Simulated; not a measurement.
# SiO2 (I-42d): the cell at rest

Wanted: the relaxed cell of SiO2 (I-42d).

Main program and level: unnamed code; DFT LDA, scalar-relativistic, plane waves, PseudoDojo norm-conserving pseudopotentials.

### 1. The structure

Symmetry: I-42d, No. 122, tetragonal system. The conventional cell has a = 4.748 Å, b = 4.748 Å, c = 7.488 Å, α = 90.00°, β = 90.00°, γ = 90.00°. Si has 4 O at 1.62 Å nearest. O has 2 Si at 1.62 Å nearest. Farther neighbours and most contacts between anions are not listed.

### 2. Probe on a coarse mesh

First a cheap look: the gap decides the mesh and the occupations, the pressure tells how far the cell has to move.

input.yaml

```yaml
crystal:
  lattice:
    - [-2.37405, 2.37405, 3.744]
    - [2.37405, -2.37405, 3.744]
    - [2.37405, 2.37405, -3.744]
  atoms:
    - { symbol: Si, position: [0.0, 0.0, 0.0] }
    - { symbol: Si, position: [0.75, 0.25, 0.5] }
    - { symbol: O, position: [0.99838, 0.625, 0.87338] }
    - { symbol: O, position: [0.375, 0.24838, 0.37338] }
    - { symbol: O, position: [0.75162, 0.125, 0.12662] }
    - { symbol: O, position: [0.875, 0.00162, 0.62662] }
kpoints:
  mp_grid: { grid: [6, 6, 6] }
hamiltonian:
  xc: lda
  pseudopotentials: { kind: nc, accuracy: standard }
scf:
  occupations: { method: gaussian, width: 0.1 }
output:
  forces: true
  stress: true
  eigenvalues: true
```

On the command line:

```sh
$ dft run input.yaml --threads 4 --pin off --max-ram 7168MiB --backend cpu --events-out ev --progress --plain --runs-dir out
```

Numbers of over 12 decimals in the logs are rounded to 6 here.

The program printed:

```text
Engine: dft, aarch64-unknown-linux-gnu
Pseudopotentials: kind: nc
Pseudopotential: Si, nc, valence charge 4, recommended cutoff 435.38218 eV (normal), Si.nc.paw (PseudoDojo's, or run here from an input of PseudoDojo's; its table is named by hamiltonian.pseudopotentials.accuracy)
[...]
--- Band table (eV; the first three rows and the last of 30) ---
  k-point 0: bands = [... 12 lower, -0.5297, -0.2101, 0.8145, 0.8145, 6.6751, 9.2795, 11.9129, 11.9129]
  k-point 1: bands = [... 12 lower, -0.5389, -0.0545, 0.7631, 0.7687, 7.3066, 9.7052, 11.0889, 11.6894]
  k-point 2: bands = [... 12 lower, -0.3220, 0.1513, 0.6483, 0.6608, 8.7266, 10.5819, 10.5932, 10.9844]
  k-point 29: bands = [... 12 lower, -0.6825, -0.6825, 0.7048, 0.7048, 9.6244, 9.6244, 10.2978, 10.2978]
[key lines of the parts left out:]
SCF converged after 7 iterations
Free energy (F): -2037.315724 eV
Fermi energy:    3.745393 eV
P = ⅓ Tr σ = -4.3318 GPa (-43.318 kbar)
```

Run time: 9.7 s. Hardware: 4 threads of Arm Neoverse N1, shared host; peak memory 0.52 GiB.

This step gave:

| Quantity | Value |
| --- | --- |
| pressure | -4.332 GPa |
| gap on the k-mesh | 5.861 eV |
| volume per atom | 14.07 Å³ |
| direct gap on mesh | 5.861 eV |

The coarse mesh shows a gap of 5.86 eV and a pressure of -4.3 GPa.

### 3. Bringing the structure to rest

The cell and atoms are relaxed, since residual forces and stress would shift the frequencies.

input.yaml, as its differences from that of step 2:

```diff
@@ -18,3 +18,3 @@
 scf:
-  occupations: { method: gaussian, width: 0.1 }
+  occupations: { method: gaussian, width: 0.02 }
 output:
@@ -23 +23,6 @@
   eigenvalues: true
+relax:
+  adjacent_minimum: "off"
+  f_tol: 0.005
+  max_steps: 80
+  cell: { stress_tol: 0.05 }
```

The program printed:

```text
[...]
Crystal: 6 atoms, lattice volume = 84.406 Å³
Basis set: ecut = 1142.878222 eV, 7409 PW (Γ)
Bands: 22, of which v1, the nominal top of the filled ones, is band 16 counted from 1 (15 counted from 0)
Symmetry: 8 space group operations
[...]
k-points: 30 of 216 (time reversal used)
[...]
SCF iter   1: F=—  HF=-2040.984986 eV  |F-HF|=—  |Δ(HF+E_count)|=         —  Δρ=1.25e-1  dr2=1.14e1  ethr=3.10e-3  ⟨swp⟩=7.2  Hψ=3915  notcnv=0
[...]
SCF iter   7: F=-2037.315724 eV  HF=-2037.315724 eV  |F-HF|=6.68e-10  |Δ(HF+E_count)|=   6.54e-8  Δρ=1.81e-6  dr2=1.39e-9  ethr=3.13e-10  ⟨swp⟩=13.6  Hψ=3570  notcnv=0
SCF 1 converged in 7 iterations: F = -2037.315724 eV  dr2 = 1.39e-9
relax step   1: F+E_penalty+E_count = -2037.31572375 eV  Δ(F+E_penalty+E_count) = +0.000e0 eV  max|allowed force component| = 4.109e-1 eV/Å  Δτ_max = 0.0000 Å  P = -4.332 GPa  Ω = 84.406 Å³  (7 SCF iters, dr2 threshold 1.00e-7 eV, accepted)
Crystal: 6 atoms, lattice volume = 83.798 Å³
Basis set: ecut = 1142.878222 eV, 7361 PW (Γ)
[...]
iter 1 solved again at ethr=1.47e-5 eV; its pass at ethr=3.10e-3 eV (dr2=4.70e-3 eV) is discarded
[...]
SCF iter   5: F=-2037.344208 eV  HF=-2037.344208 eV  |F-HF|=1.66e-7  |Δ(HF+E_count)|=   2.01e-6  Δρ=3.82e-5  dr2=4.77e-7  ethr=1.87e-9  ⟨swp⟩=4.8  Hψ=3539  notcnv=0
SCF 2 converged in 5 iterations: F = -2037.344208 eV  dr2 = 4.77e-7
relax step   2: F+E_penalty+E_count = -2037.34420772 eV  Δ(F+E_penalty+E_count) = -2.848e-2 eV  max|allowed force component| = 2.751e-1 eV/Å  Δτ_max = 0.0066 Å  P = -2.497 GPa  Ω = 83.798 Å³  energy of the carried Pulay correction = +1.343e-4 eV  (5 SCF iters, dr2 threshold 6.00e-7 eV, accepted)
Crystal: 6 atoms, lattice volume = 83.336 Å³
Basis set: ecut = 1142.878222 eV, 7313 PW (Γ)
[...]
SCF iter   5: F=-2037.368786 eV  HF=-2037.368786 eV  |F-HF|=2.24e-8  |Δ(HF+E_count)|=   5.48e-7  Δρ=2.30e-5  dr2=8.08e-8  ethr=1.87e-9  ⟨swp⟩=5.4  Hψ=3607  notcnv=0
SCF 3 converged in 5 iterations: F = -2037.368786 eV  dr2 = 8.08e-8
relax step   3: F+E_penalty+E_count = -2037.36878570 eV  Δ(F+E_penalty+E_count) = -2.458e-2 eV  max|allowed force component| = 4.398e-2 eV/Å  Δτ_max = 0.0219 Å  P = +0.631 GPa  Ω = 83.336 Å³  energy of the carried Pulay correction = +2.369e-4 eV  (5 SCF iters, dr2 threshold 6.00e-7 eV, accepted)
[...]
relax step   4: F+E_penalty+E_count = -2037.37312286 eV  Δ(F+E_penalty+E_count) = -4.337e-3 eV  max|allowed force component| = 3.843e-2 eV/Å  Δτ_max = 0.0124 Å  P = +0.621 GPa  Ω = 83.920 Å³  energy of the carried Pulay correction = +1.073e-4 eV  (5 SCF iters, dr2 threshold 6.00e-7 eV, accepted)
[...]
relax step   5: F+E_penalty+E_count = -2037.38494552 eV  Δ(F+E_penalty+E_count) = -1.182e-2 eV  max|allowed force component| = 2.167e-2 eV/Å  Δτ_max = 0.0612 Å  P = +0.000 GPa  Ω = 87.044 Å³  energy of the carried Pulay correction = -5.710e-4 eV  (6 SCF iters, dr2 threshold 6.00e-7 eV, accepted)
[...]
relax step   6: F+E_penalty+E_count = -2037.38566461 eV  Δ(F+E_penalty+E_count) = -7.191e-4 eV  max|allowed force component| = 1.017e-3 eV/Å  Δτ_max = 0.0189 Å  P = +0.013 GPa  Ω = 87.883 Å³  energy of the carried Pulay correction = -7.489e-4 eV  (6 SCF iters, dr2 threshold 4.52e-8 eV, accepted)
[...]
relax step   7: F+E_penalty+E_count = -2037.38783380 eV  Δ(F+E_penalty+E_count) = -2.169e-3 eV  max|allowed force component| = 8.544e-4 eV/Å  Δτ_max = 0.0000 Å  P = +0.078 GPa  Ω = 87.883 Å³  stress off target by 1.06e-1 GPa  SCF on the basis re-selected at this cell (its energy is not comparable with the rows above)  (5 SCF iters)
[...]
relax step   8: F+E_penalty+E_count = -2037.38792243 eV  Δ(F+E_penalty+E_count) = -8.864e-5 eV  max|allowed force component| = 3.563e-3 eV/Å  Δτ_max = 0.0089 Å  P = -0.039 GPa  Ω = 88.338 Å³  energy of the carried Pulay correction = -9.856e-5 eV  (6 SCF iters, dr2 threshold 2.80e-8 eV, accepted)
[...]
SCF iter   1: F=—  HF=-2037.388066 eV  |F-HF|=—  |Δ(HF+E_count)|=         —  Δρ=1.11e-5  dr2=5.38e-9  ethr=4.64e-7  ⟨swp⟩=3.2  Hψ=6171  notcnv=0
eigensolver tolerance schedule: the retry pair's looser diagonalisation over-reported the residual by 27588.92 of it (diagonalisation noise at an unbounded share of the residual, at the tolerance the schedule requests for it); recorded, not acted on — ethr = c·dr2/N_el stays at c = 1.0e-1
[...]
SCF iter   2: F=—  HF=-2037.388029 eV  |F-HF|=—  |Δ(HF+E_count)|=   3.77e-5  Δρ=5.61e-6  dr2=1.59e-9  ethr=1.68e-11  ⟨swp⟩=3.7  Hψ=1709  notcnv=0
[...]
SCF iter   4: F=-2037.388029 eV  HF=-2037.388029 eV  |F-HF|=8.19e-12  |Δ(HF+E_count)|=  2.64e-10  Δρ=4.64e-7  dr2=1.48e-11  ethr=1.00e-12  ⟨swp⟩=4.7  Hψ=3264  notcnv=0
SCF 9 converged in 4 iterations: F = -2037.388029 eV  dr2 = 1.48e-11
relax step   9: F+E_penalty+E_count = -2037.38802870 eV  Δ(F+E_penalty+E_count) = -1.063e-4 eV  max|allowed force component| = 3.551e-3 eV/Å  Δτ_max = 0.0000 Å  P = -0.038 GPa  Ω = 88.338 Å³  stress off target by 3.88e-2 GPa  SCF on the basis re-selected at this cell (its energy is not comparable with the rows above)  (4 SCF iters)
[...]
SCF converged after 4 iterations
Free energy (F): -2037.388029 eV
[...]
Internal energy: -2037.388029 eV  (E = F + TS)
E sigma→0 (E₀):  -2037.388029 eV
Fermi energy:    3.471943 eV
[...]
--- Forces (eV/Å), atoms counted from 1 ---
  atom   1  Si     0.00000000    -0.00000000     0.00000000
  atom   2  Si     0.00000000     0.00000000     0.00000000
  atom   3  O     -0.00000000    -0.00355107     0.00000000
  atom   4  O     -0.00355107     0.00000000    -0.00000000
  atom   5  O     -0.00000000     0.00355107    -0.00000000
  atom   6  O      0.00355107     0.00000000     0.00000000
  max |Σ_I F_I| component: 6.90e-17 eV/Å
--- Stress (GPa, compression-positive) ---
       -0.037672      -0.000000       0.000000
        0.000000      -0.037672       0.000000
        0.000000       0.000000      -0.038757
  P = ⅓ Tr σ = -0.0380 GPa (-0.380 kbar)
--- Band table (eV; the first three rows and the last of 30) ---
  k-point 0: bands = [... 12 lower, -1.0610, -0.1075, 0.5585, 0.5585, 6.3853, 9.2480, 11.1211, 11.1211, ... 2 higher]
  k-point 1: bands = [... 12 lower, -1.1272, -0.0885, 0.4743, 0.4762, 6.9539, 9.6001, 10.4882, 10.8587, ... 2 higher]
  k-point 2: bands = [... 12 lower, -0.9399, -0.1392, 0.2821, 0.3115, 8.2810, 10.0830, 10.3116, 10.6776, ... 2 higher]
  k-point 29: bands = [... 12 lower, -0.9475, -0.9475, 0.2179, 0.2179, 9.3282, 9.3282, 10.7312, 10.7312, ... 2 higher]
--- Relaxed structure (7 steps of the walk, 7 accepted, 2 SCFs on fresh bases) ---
  F+E_penalty+E_count = -2037.38802870 eV   max|allowed force component| = 3.551e-3 eV/Å   (the final SCF, on the basis selected at the relaxed cell)
  cell:  # Å, volume = 88.3378 Å³
    - [-2.464613, 2.464613, 3.635710]
    - [2.464613, -2.464613, 3.635710]
    - [2.464613, 2.464613, -3.635710]
  atoms:
    - { symbol: Si, position: [0, 0, 0] }
    - { symbol: Si, position: [0.750000, 0.25, 0.500000] }
    - { symbol: O, position: [0.970993, 0.625, 0.845993] }
    - { symbol: O, position: [0.375000, 0.220993, 0.345993] }
    - { symbol: O, position: [0.779007, 0.125, 0.154007] }
    - { symbol: O, position: [0.875000, 0.029007, 0.654007] }
```

It took 1.9 min on 4 threads; peak memory 0.62 GiB; 6.4 min of CPU time.

Step by step:

| step | energy less that of the first step (eV) | largest force component (eV/Å) | pressure (GPa) | volume (Å³) |
| --- | --- | --- | --- | --- |
| 1 | 0.0000 | 0.4109 | -4.33 | 84.41 |
| 2 | -0.0285 | 0.2751 | -2.50 | 83.80 |
| 3 | -0.0531 | 0.0440 | 0.63 | 83.34 |
| 4 | -0.0574 | 0.0384 | 0.62 | 83.92 |
| 5 | -0.0692 | 0.0217 | 0.00 | 87.04 |
| 6 | -0.0699 | 0.0010 | 0.01 | 87.88 |
| 7* | -0.0721 | 0.0009 | 0.08 | 87.88 |
| 8 | -0.0722 | 0.0036 | -0.04 | 88.34 |
| 9* | -0.0723 | 0.0036 | -0.04 | 88.34 |

Relaxation steps marked * repeat the geometry before them on a plane-wave basis chosen anew for their cell, so energy and pressure can jump there.

The run keeps the 8 symmetry operations that it works with, so distortions that break them were not tested.

| conventional cell, symmetrised | before | after | change |
| --- | --- | --- | --- |
| a (Å) | 4.748 | 4.929 | +3.8 % |
| b (Å) | 4.748 | 4.929 | +3.8 % |
| c (Å) | 7.488 | 7.271 | -2.9 % |
| volume (Å³/atom) | 14.07 | 14.72 | +4.7 % |

The atoms that moved most (Å, as changes of fractional coordinates times the final cell):

| atom | dx | dy | dz | length |
| --- | --- | --- | --- | --- |
| O6 | 0.135 | 0.000 | 0.000 | 0.135 |
| O4 | -0.135 | 0.000 | 0.000 | 0.135 |
| O5 | 0.000 | 0.135 | 0.000 | 0.135 |
| O3 | 0.000 | -0.135 | 0.000 | 0.135 |

Final coordinates:

```xyz
6
Lattice="-2.4646 2.4646 3.6357 2.4646 -2.4646 3.6357 2.4646 2.4646 -3.6357" Properties=species:S:1:pos:R:3 pbc="T T T"
Si    0.0000    0.0000    0.0000
Si    0.0000    2.4646    1.8179
O     1.2323    2.9378    2.7268
O     0.4732    1.2323    0.9089
O    -1.2323    1.9914    2.7268
O    -0.4732    3.6969    0.9089
```

Numbers from this step:

| Quantity | Value |
| --- | --- |
| pressure | -0.03803 GPa |
| gap on the k-mesh | 5.827 eV |
| volume per atom | 14.72 Å³ |
| direct gap on mesh | 5.827 eV |

In this step the volume went from 14.07 to 14.72 Å³/atom.

### 4. Tight relaxation

Phonons need a cell at rest on their own settings, so the relaxation is repeated with tight tolerances on forces and stress, using the mesh and the filling of the phonon run that follows.

input.yaml

```yaml
crystal:
  lattice:
    - [-2.4646126848, 2.4646126848, 3.6357095405]
    - [2.4646126848, -2.4646126848, 3.6357095405]
    - [2.4646126848, 2.4646126848, -3.6357095405]
  atoms:
    - { symbol: Si, position: [0.0, 0.0, 0.0] }
    - { symbol: Si, position: [0.75, 0.25, 0.5] }
    - { symbol: O, position: [0.9709933467, 0.625, 0.8459933467] }
    - { symbol: O, position: [0.375, 0.2209933467, 0.3459933467] }
    - { symbol: O, position: [0.7790066533, 0.125, 0.1540066533] }
    - { symbol: O, position: [0.875, 0.0290066533, 0.6540066533] }
kpoints:
  mp_grid: { grid: [8, 8, 8] }
hamiltonian:
  xc: lda
  pseudopotentials: { kind: nc, accuracy: standard }
scf:
  occupations: { method: fixed }
output:
  forces: true
  stress: true
  eigenvalues: true
relax:
  adjacent_minimum: "off"
  f_tol: 0.001
  max_steps: 60
  cell: { stress_tol: 0.01 }
```

The program printed:

```text
[...]
Crystal: 6 atoms, lattice volume = 88.338 Å³
Basis set: ecut = 1142.878222 eV, 7721 PW (Γ)
Bands: 22, of which v1, the nominal top of the filled ones, is band 16 counted from 1 (15 counted from 0)
[... 1 set-up line as in the run before ...]
[...]
k-points: 59 of 512 (time reversal used)
[...]
cell:  # Å, volume = 88.3222 Å³
    - [-2.464532, 2.464532, 3.635305]
    - [2.464532, -2.464532, 3.635305]
    - [2.464532, 2.464532, -3.635305]
  atoms:
    - { symbol: Si, position: [0, 0, 0] }
    - { symbol: Si, position: [0.750000, 0.250000, 0.500000] }
    - { symbol: O, position: [0.970963, 0.625, 0.845963] }
    - { symbol: O, position: [0.375, 0.220963, 0.345963] }
    - { symbol: O, position: [0.779037, 0.125000, 0.154037] }
    - { symbol: O, position: [0.875000, 0.029037, 0.654037] }
[key lines of the parts left out:]
SCF converged after 4 iterations
Free energy (F): -2037.388031 eV
Fermi energy:    0.559984 eV
P = ⅓ Tr σ = 0.0034 GPa (0.034 kbar)
```

The job ended after 94 s (4 threads; peak memory 0.75 GiB; 5.5 min of CPU time).

Little changed from the start: no atom moved by 0.005 Å and no cell edge by 0.1 %.

Numbers from this step:

* pressure: 0.003363 GPa
* gap on the k-mesh: 5.828 eV
* direct gap on mesh: 5.828 eV

The largest force component left is 0.75 meV/Å and the pressure is 0.003 GPa, within the tolerances set. The cell now holds 14.72 Å³/atom.

### 5. Summary of results

```
space group after relaxation (within 0.01 Å) : I-42d
lattice constant a                           : 4.929 Å
lattice constant b                           : 4.929 Å
lattice constant c                           : 7.271 Å
volume per atom                              : 14.7 Å³
gap on the k-mesh                            : 5.83 eV
```

**Reading.** The largest force component left is 0.75 meV/Å and the pressure is 0.003 GPa, within the tolerances set. The cell now holds 14.72 Å³/atom. The relaxation keeps the symmetry of its start, so it says nothing on stability against lower symmetry.

[Logs are printed without paths, hosts, clocks, repeated set-up lines and the standing remarks that a program may print on its own settings, such as how far it seeks lower states.]

[Hosts, paths, dates, database ids (printed as entryN), source tags and the programs' standing remarks are cut or masked in the printed files.]
